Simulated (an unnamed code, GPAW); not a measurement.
# Ca3GeS (model structure): plasmons and their dispersion

What would EELS show for Ca3GeS (model structure) at finite q? The structure is a model built here, which may or may not match a known phase. It was built so: All O replaced by S and Sn replaced by Ge in the Pm-3m structure of Ca3SnO. The cell is first relaxed with the unnamed code.

Program: GPAW 26.7.0. Level of theory: DFT, PBE, plane-wave PAW (GPAW data sets), scalar-relativistic, RPA, finite momentum transfer. Results are calculated unless marked as measured.

This is a report of a sequence of runs, with most program output left out.

### 1. Set-up

Symmetry: Pm-3m, No. 221, cubic system. The conventional cell has a = 4.953 Å, b = 4.953 Å, c = 4.953 Å, α = 90.00°, β = 90.00°, γ = 90.00°. Ge has 12 Ca at 3.50 Å nearest. Ca has 2 S at 2.48 Å nearest. Nearest to S lie 6 Ca at 2.48 Å. All O replaced by S and Sn replaced by Ge in the Pm-3m structure of Ca3SnO. Farther neighbours and most contacts between anions are not listed.

### 2. Relaxation

The structure was built or cut out here, so it is relaxed before any spectrum is computed.

This step: DFT, PBE, plane-wave PAW, default files, scalar-relativistic, relaxation (unnamed code).

Input file input.yaml:

```yaml
crystal:
  lattice:
    - [4.95270668, 0.0, 0.0]
    - [0.0, 4.95270668, 0.0]
    - [0.0, 0.0, 4.95270668]
  atoms:
    - { symbol: Ge, position: [0.0, 0.0, 0.0] }
    - { symbol: Ca, position: [0.5, 0.5, 0.0] }
    - { symbol: Ca, position: [0.5, 0.0, 0.5] }
    - { symbol: Ca, position: [0.0, 0.5, 0.5] }
    - { symbol: S, position: [0.5, 0.5, 0.5] }
kpoints:
  mp_grid: { grid: [5, 5, 5] }
scf:
  occupations: { method: fermi_dirac, width: 0.05 }
hamiltonian:
  xc: pbe
output:
  forces: true
  stress: true
relax:
  f_tol: 0.02
  max_steps: 50
  cell: {}
```

The run is started by

```
> dft run input.yaml --threads 1 --pin off --max-ram 4096MiB --backend cpu --events-out ev --progress --plain --runs-dir out
```

The job ended after 19 s (1 thread of Arm Neoverse V1, shared host; peak memory 0.39 GiB).

The steps of the relaxation:

```
step  energy less that of the first step (eV)  largest force component (eV/Å)  pressure (GPa)  volume (Å³)
   1                                   0.0000                          0.0000           10.02       121.49
   2                                  -0.6085                          0.0000            1.45       140.10
   3                                  -0.6286                          0.0000            0.34       143.81
   4                                  -0.6299                          0.0000            0.02       144.98
  5*                                  -0.6327                          0.0000            0.06       144.98
   6                                  -0.6327                          0.0000            0.00       145.20
  7*                                  -0.6328                          0.0000            0.00       145.20
```

Relaxation steps marked * repeat the geometry before them on a plane-wave basis chosen anew for their cell, so energy and pressure can jump there.

Forces are held to the 48 operations that the run works with; a distortion that breaks them can't arise in this run.

```
conventional cell, symmetrised  before  after   change
                         a (Å)   4.953  5.256   +6.1 %
                         b (Å)   4.953  5.256   +6.1 %
                         c (Å)   4.953  5.256   +6.1 %
              volume (Å³/atom)   24.30  29.04  +19.5 %
```

The relaxed structure:

```xyz
5
Lattice="5.2560 0.0000 0.0000 0.0000 5.2560 0.0000 0.0000 0.0000 5.2560" Properties=species:S:1:pos:R:3 pbc="T T T"
Ge    0.0000    0.0000    0.0000
Ca    2.6280    2.6280    0.0000
Ca    2.6280    0.0000    2.6280
Ca    0.0000    2.6280    2.6280
S     2.6280    2.6280    2.6280
```

The relaxation ends with a pressure of 0.00 GPa.

### 3. Ground state

The self-consistent density comes first; it also tells whether there is a gap, which decides the occupations and the need for a Drude term.

This step: DFT, PBE, plane-wave PAW (GPAW data sets), scalar-relativistic, ground state (GPAW 26.7.0).

Input file gs.py:

```python
from ase import Atoms
from ase.dft.bandgap import bandgap
from gpaw import GPAW, PW, FermiDirac

atoms = Atoms(['Ge', 'Ca', 'Ca', 'Ca', 'S'],
              cell=[[5.256027662200, 0.000000000000, 0.000000000000],
                    [0.000000000000, 5.256027662200, 0.000000000000],
                    [0.000000000000, 0.000000000000, 5.256027662200]],
              scaled_positions=[[1.000000000000, 1.000000000000, 0.000000000000],
                                [0.500000000000, 0.500000000000, 1.000000000000],
                                [0.500000000000, 0.000000000000, 0.500000000000],
                                [1.000000000000, 0.500000000000, 0.500000000000],
                                [0.500000000000, 0.500000000000, 0.500000000000]],
              pbc=[True, True, True])
atoms.calc = GPAW(mode=PW(500), xc='PBE', kpts={'size': (4, 4, 4), 'gamma': True},
                  occupations=FermiDirac(0.05), maxiter=150, txt='gs.txt')
print('energy (eV)', atoms.get_potential_energy())
print('Fermi level (eV)', atoms.calc.get_fermi_level())
print('valence electrons', atoms.calc.get_number_of_electrons())
print('gap (eV)', bandgap(atoms.calc, output=None)[0])
print('direct gap (eV)', bandgap(atoms.calc, direct=True, output=None)[0])
atoms.calc.write('gs.gpw')
```

The run is started by

```
> OMP_NUM_THREADS=1 python gs.py
```

Numbers from this step:

* energy: -19.35 eV
* Fermi energy: 5.164 eV
* electrons: 40

There are states at the Fermi level within the smearing, so the occupations stay smeared.

### 4. Bands for the response

The response needs many more empty bands than the density does.

This step: DFT, PBE, plane-wave PAW (GPAW data sets), scalar-relativistic, bands at fixed density (GPAW 26.7.0).

Input file nscf.py:

```python
from ase.dft.bandgap import bandgap
from gpaw import GPAW, FermiDirac

calc = GPAW('gs.gpw').fixed_density(kpts={'size': (6, 6, 6), 'gamma': True}, nbands=73, convergence={'bands': 67},
                                    occupations=FermiDirac(0.05), txt='nscf.txt')
print('gap (eV)', bandgap(calc, output=None)[0])
print('direct gap (eV)', bandgap(calc, direct=True, output=None)[0])
print('top band over the Fermi level (eV)', min(calc.get_eigenvalues(kpt=k)[66] for k in range(len(calc.get_ibz_k_points()))) - calc.get_fermi_level())
calc.write('full.gpw', mode='all')
```

The run is started by

```
> OMP_NUM_THREADS=1 python nscf.py
```

### 5. Loss at finite momentum

The inverse dielectric function at finite momentum is what electrons and inelastic X-rays measure.

This step: DFT, PBE, plane-wave PAW (GPAW data sets), scalar-relativistic, RPA, finite momentum transfer (GPAW 26.7.0).

Input file eels.py:

```python
import numpy as np
from gpaw.response.df import DielectricFunction

df = DielectricFunction('full.gpw', frequencies={'type': 'nonlinear', 'domega0': 0.03, 'omega2': 8},
                        ecut=60,
                        eta=0.15,
                        nbands=67,
                        txt='df.txt')
for i, q_c in enumerate([[0.1666666667, 0.0000000000, 0.0000000000], [0.3333333333, 0.0000000000, 0.0000000000], [0.5000000000, 0.0000000000, 0.0000000000]]):
    df.get_eels_spectrum(xc='RPA', q_c=np.array(q_c), filename=f'eels_{i}.csv')
```

The run is started by

```
> OMP_NUM_THREADS=1 python eels.py
```

Numbers from this step:

| Item | Value |
| --- | --- |
| centre of weight of the strongest loss peak in the window | 12.38 eV |

The momentum lies along (1.00, 0.00, 0.00); shown as far as the bands summed reach, 17 eV; sum at mesh points, not converged in k. Table of loss function −Im 1/ε(q,E) by energy loss; read off at these points:

```
energy loss (eV)  q = 0.20 Å⁻¹  q = 0.40 Å⁻¹  q = 0.60 Å⁻¹
            0.00             0             0             0
            0.50        0.0141       0.00705       0.00449
            1.00        0.0297        0.0232        0.0231
            1.50        0.0427        0.0435        0.0385
            2.00        0.0720        0.0582        0.0669
            2.50        0.0869        0.0719        0.0791
            3.00         0.121         0.111         0.107
            3.50         0.141         0.137         0.144
            4.00         0.210         0.172         0.152
            4.50         0.259         0.188         0.156
            5.00         0.229         0.217         0.171
            5.50         0.302         0.267         0.250
            6.00         0.448         0.416         0.383
            6.50         0.555         0.562         0.439
            7.00         0.545         0.437         0.448
            7.50         0.472         0.560         0.485
            8.00         0.429         0.492         0.513
            8.50         0.522         0.559         0.577
            9.00         0.559         0.616         0.570
            9.50         0.726         0.790         0.632
           10.00         0.932         0.757         0.759
           10.17          1.10         0.728         0.819
           10.50         0.892         0.771         0.780
           11.00         0.971         0.959         0.860
           11.50          1.37          1.48          1.19
           12.00          1.80          1.47          1.09
           12.42          2.43          1.68          1.42
           12.50          2.28          1.69          1.49
           12.67          1.92          1.74          1.40
           13.00          1.56          1.29          1.09
           13.50          1.07          1.25          1.11
           14.00          1.08          1.15         0.934
           14.50         0.995         0.998          1.01
           15.00         0.782         0.800         0.790
           15.50         0.638         0.676         0.656
           16.00         0.529         0.551         0.692
           16.50         0.483         0.534         0.659
```

The loss function −Im 1/ε(q,E) (q = 0.20 Å⁻¹) has its highest peak at 12.4 eV.

### 6. What came out

```
centre of weight of the strongest loss peak in the window (loss at finite momentum, q = 0.20 per Å) : 12.4 eV
```

**Reading.** At q = 0.20 Å⁻¹ the loss function has distinct maxima near 6.4 eV, 10.2 eV, 12.4 eV and 14.2 eV. Loss at finite momentum: the centre of weight of the main loss peak, taken over the points above half height, moves from 12.4 eV at q = 0.20 Å⁻¹ to 12.7 eV at 0.60 Å⁻¹. Heights and fine structure depend on the k-mesh and the broadening typed. The window ends at 17 eV, and stronger loss can lie above it. 

[Machine, clock and banner lines and Python warnings are left out of the logs.]

[Logs are printed without paths, hosts, clocks, repeated set-up lines and the standing remarks that a program may print on its own settings, such as how far it seeks lower states.]

[Hosts, paths, dates, database ids (printed as entryN), source tags and the programs' standing remarks are cut or masked in the printed files.]
